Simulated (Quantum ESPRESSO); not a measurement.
# BAs (F-43m): thermal conductivity from displaced supercells, part 4 of 5

Wanted: κ(T) of BAs with its sensitivity to mesh, solver and scattering.

What experiment has found for this phase:
- thermal conductivity 1160 W/m/K near room temperature (given in “Boron isotope effect on the thermal conductivity of boron arsenide single crystals”, 2019, arxiv:1910.02152)
- thermal conductivity 1000 W/m/K near room temperature (given in “Thermal expansion coefficient and lattice anharmonicity of cubic boron arsenide”, 2019, arxiv:1903.01668)

Quantum ESPRESSO 7.5; DFT LDA, scalar-relativistic, plane waves, GBRV ultrasoft pseudopotentials.

So far. Step 3 (Relaxation): After the last step pw.x solved the final cell once more on a basis chosen for it, which moves the energy without moving the atoms. Step 4 (Ground state at this cell): On a basis chosen for the relaxed cell the pressure is 0.002 GPa, small enough for phonons. The relaxed cell has a = 4.748 Å (conventional setting).

**5. Born charges and dielectric tensor**

In a polar crystal the Born charges and ε∞ give the long-range dipole term that a finite supercell misses. They are those of this k-mesh and were not tested on a denser one; where the gap is small they converge slowly, and the LO modes with them.

ph.in

```
phonons
 &inputph
    prefix='x',
    outdir='./tmp',
    fildyn='x.dyn',
    tr2_ph=1.0d-18,
    epsil=.true.,
 /
0.000000000 0.000000000 0.000000000
```

scf.in

```
 &control
    calculation='scf',
    prefix='x',
    outdir='./tmp',
    pseudo_dir='./pseudo',
    tprnfor=.true.,
    tstress=.true.,
 /
 &system
    ibrav=0,
    nat=2,
    ntyp=2,
    ecutwfc=40.0,
    ecutrho=240.0,
    occupations='fixed',
    nbnd=6,
 /
 &electrons
    conv_thr=1.0d-12,
    mixing_beta=0.7,
    electron_maxstep=100,
 /
ATOMIC_SPECIES
 B      10.8100  B.upf
 As     74.9216  As.upf
CELL_PARAMETERS angstrom
     0.000000000    2.374000000    2.374000000
     2.374000000    0.000000000    2.374000000
     2.374000000    2.374000000    0.000000000
ATOMIC_POSITIONS crystal
 B      0.000000000   0.000000000   0.000000000
 As     0.250000000   0.250000000   0.250000000
K_POINTS automatic
 12 12 12 0 0 0
```

Run with:

```console
$ OMP_NUM_THREADS=1 mpirun -n 8 ph.x -nk 8 -in ph.in > ph.out
```

The log of the run:

```text
[banner, memory and clock lines left out]
Program PHONON v.7.5

     ./tmp/x.save/

     IMPORTANT: XC functional enforced from input :
     Exchange-correlation= PZ
                           (   1   1   0   0   0   0   0)
     Any further DFT definition will be discarded
     Please, verify this is what you really want

     G-vector sticks info

     Reading collected, re-writing distributed wavefunctions in ./tmp/

     Number and degeneracy of irreps per q-point
       N         xq(1)         xq(2)         xq(3)   N irreps
       1   0.000000000   0.000000000   0.000000000       2
        3   3

     Calculation of q =    0.0000000   0.0000000   0.0000000

     phonons

     bravais-lattice index     =            0
     lattice parameter (alat)  =       6.3445  a.u.
     unit-cell volume          =     180.5796 (a.u.)^3
     number of atoms/cell      =            2
     number of atomic types    =            2
     kinetic-energy cut-off    =      40.0000  Ry
     charge density cut-off    =     240.0000  Ry
     convergence threshold     =      1.0E-18
     beta                      =       0.7000
     number of iterations used =            4
     Exchange-correlation= PZ
                           (   1   1   0   0   0   0   0)

     celldm(1)=    6.34446  celldm(2)=    0.00000  celldm(3)=    0.00000
     celldm(4)=    0.00000  celldm(5)=    0.00000  celldm(6)=    0.00000

     crystal axes: (cart. coord. in units of alat)
               a(1) = (  0.0000  0.7071  0.7071 )
               a(2) = (  0.7071  0.0000  0.7071 )
               a(3) = (  0.7071  0.7071  0.0000 )

     reciprocal axes: (cart. coord. in units 2 pi/alat)
               b(1) = ( -0.7071  0.7071  0.7071 )
               b(2) = (  0.7071 -0.7071  0.7071 )
               b(3) = (  0.7071  0.7071 -0.7071 )

     Atoms inside the unit cell:

     Cartesian axes

     site n.  atom      mass           positions (alat units)
        1  B      10.8100   tau(    1) = (    0.00000    0.00000    0.00000  )
        2  As     74.9216   tau(    2) = (    0.35355    0.35355    0.35355  )

     Computing dynamical matrix for
                    q = (   0.0000000   0.0000000   0.0000000 )

     25 Sym.Ops. (with q -> -q+G )

     G cutoff =  244.7038  (  11311 G-vectors)     FFT grid: ( 32, 32, 32)
     G cutoff =  163.1358  (   6183 G-vectors)  smooth grid: ( 25, 25, 25)
     number of k points=    72
                       cart. coord. in units 2pi/alat
        k(    1) = (   0.0000000   0.0000000   0.0000000), wk =   0.0011574
        k(    2) = (   0.0589256   0.0589256  -0.0589256), wk =   0.0092593
        k(    3) = (   0.1178511   0.1178511  -0.1178511), wk =   0.0092593
        k(    4) = (   0.1767767   0.1767767  -0.1767767), wk =   0.0092593
        k(    5) = (   0.2357023   0.2357023  -0.2357023), wk =   0.0092593
        k(    6) = (   0.2946278   0.2946278  -0.2946278), wk =   0.0092593
        k(    7) = (  -0.3535534  -0.3535534   0.3535534), wk =   0.0046296
        k(    8) = (   0.1178511   0.0000000  -0.0000000), wk =   0.0069444
        k(    9) = (   0.1767767   0.0589256  -0.0589256), wk =   0.0277778
        k(   10) = (   0.2357023   0.1178511  -0.1178511), wk =   0.0277778
        k(   11) = (   0.2946278   0.1767767  -0.1767767), wk =   0.0277778
        k(   12) = (   0.3535534   0.2357023  -0.2357023), wk =   0.0277778
        k(   13) = (  -0.2946278  -0.4124790   0.4124790), wk =   0.0277778
        k(   14) = (  -0.2357023  -0.3535534   0.3535534), wk =   0.0277778
        k(   15) = (  -0.1767767  -0.2946278   0.2946278), wk =   0.0277778
        k(   16) = (  -0.1178511  -0.2357023   0.2357023), wk =   0.0277778
[...]
k(   65) = (  -0.2357023  -0.4714045   0.7071068), wk =   0.0277778
        k(   66) = (  -0.1767767  -0.4124790   0.6481812), wk =   0.0555556
        k(   67) = (  -0.1178511  -0.3535534   0.5892557), wk =   0.0277778
        k(   68) = (  -0.1178511  -0.4714045   0.7071068), wk =   0.0277778
        k(   69) = (  -0.0589256  -0.4124790   0.6481812), wk =   0.0555556
        k(   70) = (   0.0000000  -0.3535534   0.5892557), wk =   0.0277778
        k(   71) = (  -0.7071068   0.2357023   0.0000000), wk =   0.0138889
        k(   72) = (  -0.7071068   0.3535534   0.0000000), wk =   0.0069444

     PseudoPot. # 1 for B  read from file:
     ./pseudo/B.upf
     Pseudo is Ultrasoft + core correction, Zval =  3.0
     Using radial grid of  781 points,  4 beta functions with:
                l(1) =   0
                l(2) =   0
                l(3) =   1
                l(4) =   1
     Q(r) pseudized with  8 coefficients,  rinner =    1.100   1.100   1.100

     PseudoPot. # 2 for As read from file:
     ./pseudo/As.upf
     Pseudo is Ultrasoft + core correction, Zval =  5.0
     Using radial grid of  875 points,  6 beta functions with:
                l(1) =   0
                l(2) =   0
                l(3) =   1
                l(4) =   1
                l(5) =   2
                l(6) =   2
     Q(r) pseudized with  8 coefficients,  rinner =    1.300   1.300   1.300
                                                       1.300   1.300

     Mode symmetry, T_d (-43m)  point group:

     Electric field:
     Dielectric constant
     Born effective charges as d Force / d E

     Atomic displacements:
     There are    2 irreducible representations

     Representation     1      3 modes -  To be done

     Representation     2      3 modes -  To be done

     Alpha used in Ewald sum =   2.5000

     Electric Fields Calculation

      thresh= 1.000E-02 alpha_mix =  0.700 |ddv_scf|^2 =  1.527E-07

      thresh= 3.908E-05 alpha_mix =  0.700 |ddv_scf|^2 =  2.045E-09

      thresh= 4.523E-06 alpha_mix =  0.700 |ddv_scf|^2 =  9.051E-11

      thresh= 9.514E-07 alpha_mix =  0.700 |ddv_scf|^2 =  3.083E-13

      thresh= 5.552E-08 alpha_mix =  0.700 |ddv_scf|^2 =  1.273E-14

      thresh= 1.128E-08 alpha_mix =  0.700 |ddv_scf|^2 =  2.365E-17

      thresh= 4.864E-10 alpha_mix =  0.700 |ddv_scf|^2 =  3.008E-19

     End of electric fields calculation

          Dielectric constant in cartesian axis

          (       9.705161599       0.000000000       0.000000000 )
          (       0.000000000       9.705161599      -0.000000000 )
          (       0.000000000      -0.000000000       9.705161599 )

          Effective charges (d Force / dE) in cartesian axis without acoustic sum rule applied (asr)

           atom    1  B     Mean Z*:       -0.53228
      Ex  (       -0.53228        0.00000       -0.00000 )
      Ey  (       -0.00000       -0.53228       -0.00000 )
      Ez  (       -0.00000       -0.00000       -0.53228 )
           atom    2  As    Mean Z*:        0.52788
      Ex  (        0.52788        0.00000        0.00000 )
      Ey  (        0.00000        0.52788       -0.00000 )
      Ez  (        0.00000       -0.00000        0.52788 )

          Effective charges Sum: Mean:       -0.00440
             -0.00440        0.00000       -0.00000
              0.00000       -0.00440       -0.00000
             -0.00000       -0.00000       -0.00440

          Effective charges (d Force / dE) in cartesian axis with asr applied:
           atom    1  B     Mean Z*:       -0.53008
      E*x (       -0.53008       -0.00000       -0.00000 )
      E*y (       -0.00000       -0.53008       -0.00000 )
      E*z (       -0.00000       -0.00000       -0.53008 )
           atom    2  As    Mean Z*:        0.53008
      E*x (        0.53008        0.00000        0.00000 )
      E*y (        0.00000        0.53008        0.00000 )
      E*z (        0.00000        0.00000        0.53008 )

     Representation #   1 modes #   1   2   3

     Self-consistent Calculation

      thresh= 1.000E-02 alpha_mix =  0.700 |ddv_scf|^2 =  9.893E-08

      thresh= 3.145E-05 alpha_mix =  0.700 |ddv_scf|^2 =  6.765E-09

      thresh= 8.225E-06 alpha_mix =  0.700 |ddv_scf|^2 =  1.439E-11

      thresh= 3.793E-07 alpha_mix =  0.700 |ddv_scf|^2 =  5.632E-13

      thresh= 7.505E-08 alpha_mix =  0.700 |ddv_scf|^2 =  1.521E-15

      thresh= 3.900E-09 alpha_mix =  0.700 |ddv_scf|^2 =  1.176E-17

      thresh= 3.429E-10 alpha_mix =  0.700 |ddv_scf|^2 =  6.533E-19

     End of self-consistent calculation

     Convergence has been achieved

     Representation #   2 modes #   4   5   6

     Self-consistent Calculation

      thresh= 1.000E-02 alpha_mix =  0.700 |ddv_scf|^2 =  5.514E-08

      thresh= 2.348E-05 alpha_mix =  0.700 |ddv_scf|^2 =  9.235E-10

      thresh= 3.039E-06 alpha_mix =  0.700 |ddv_scf|^2 =  7.014E-11

      thresh= 8.375E-07 alpha_mix =  0.700 |ddv_scf|^2 =  1.516E-13

      thresh= 3.893E-08 alpha_mix =  0.700 |ddv_scf|^2 =  3.176E-15

      thresh= 5.636E-09 alpha_mix =  0.700 |ddv_scf|^2 =  1.682E-17

      thresh= 4.101E-10 alpha_mix =  0.700 |ddv_scf|^2 =  9.144E-19

     End of self-consistent calculation

     Convergence has been achieved

     Number of q in the star =    1
     List of q in the star:
          1   0.000000000   0.000000000   0.000000000

          Dielectric constant in cartesian axis

          (       9.705161599       0.000000000       0.000000000 )
          (       0.000000000       9.705161599      -0.000000000 )
          (       0.000000000      -0.000000000       9.705161599 )

          Effective charges (d Force / dE) in cartesian axis without acoustic sum rule applied (asr)

           atom    1  B     Mean Z*:       -0.53228
      Ex  (       -0.53228        0.00000       -0.00000 )
      Ey  (       -0.00000       -0.53228       -0.00000 )
      Ez  (       -0.00000       -0.00000       -0.53228 )
           atom    2  As    Mean Z*:        0.52788
      Ex  (        0.52788        0.00000        0.00000 )
      Ey  (        0.00000        0.52788       -0.00000 )
      Ez  (        0.00000       -0.00000        0.52788 )

          Effective charges Sum: Mean:       -0.00440
             -0.00440        0.00000       -0.00000
              0.00000       -0.00440       -0.00000
             -0.00000       -0.00000       -0.00440

          Effective charges (d Force / dE) in cartesian axis with asr applied:
           atom    1  B     Mean Z*:       -0.53008
      E*x (       -0.53008       -0.00000       -0.00000 )
      E*y (       -0.00000       -0.53008       -0.00000 )
      E*z (       -0.00000       -0.00000       -0.53008 )
           atom    2  As    Mean Z*:        0.53008
      E*x (        0.53008        0.00000        0.00000 )
      E*y (        0.00000        0.53008        0.00000 )
      E*z (        0.00000        0.00000        0.53008 )

     Diagonalizing the dynamical matrix

     q = (    0.000000000   0.000000000   0.000000000 )

 **************************************************************************
     freq (    1) =      -0.248782 [THz] =      -8.298475 [cm-1]
     freq (    2) =      -0.248782 [THz] =      -8.298475 [cm-1]
     freq (    3) =      -0.248782 [THz] =      -8.298475 [cm-1]
     freq (    4) =      21.039656 [THz] =     701.807392 [cm-1]
     freq (    5) =      21.039656 [THz] =     701.807392 [cm-1]
     freq (    6) =      21.039656 [THz] =     701.807392 [cm-1]
 **************************************************************************

     Mode symmetry, T_d (-43m)  point group:

     freq (   1-   3) =         -8.3  [cm-1]   --> T_2  G_15 P_4   I+R
     freq (   4-   6) =        701.8  [cm-1]   --> T_2  G_15 P_4   I+R
```

The job ended after 17 s (8 MPI ranks of Arm Neoverse V2, shared host; 2.1 min of CPU time).

This step gave:

| Quantity | Value |
| --- | --- |
| Γ frequencies | -8.3, -8.3, -8.3, 701.8, 701.8, 701.8 cm⁻¹ (negative: imaginary) |
| Γ symmetry | T_2 G_15 P_4 I+R, T_2 G_15 P_4 I+R, T_2 G_15 P_4 I+R, T_2 G_15 P_4 I+R, T_2 G_15 P_4 I+R, T_2 G_15 P_4 I+R |

ε∞:

```
9.71 0.00 0.00
0.00 9.71 0.00
0.00 0.00 9.71
```

Born charge (rows field, columns displacement), before the sum rule (e), principal values of the symmetric part by kind of site:

| atom | atoms with these values | low | middle | high | mean |
| --- | --- | --- | --- | --- | --- |
| B1 | 1 | -0.5323 | -0.5323 | -0.5323 | -0.5323 |
| As2 | 1 | 0.5279 | 0.5279 | 0.5279 | 0.5279 |

In full for B1:

```
-0.5323  0.0000  0.0000
 0.0000 -0.5323  0.0000
 0.0000  0.0000 -0.5323
```

The Born charges sum to zero within 0.0044 e; the rest is removed before use. Acoustic frequencies in this log differ from zero by the error of the sum rule, which ph.x does not impose.

[end of part 4 of 5]

[Logs are printed without paths, hosts, clocks, repeated set-up lines and the standing remarks that a program may print on its own settings, such as how far it seeks lower states.]

[Hosts, paths, dates, database ids (printed as entryN), source tags and the programs' standing remarks are cut or masked in the printed files.]

[A step with changed settings may run another functional than the one named; its input shows which.]

[Of the runs on displaced cells, only some may be shown.]
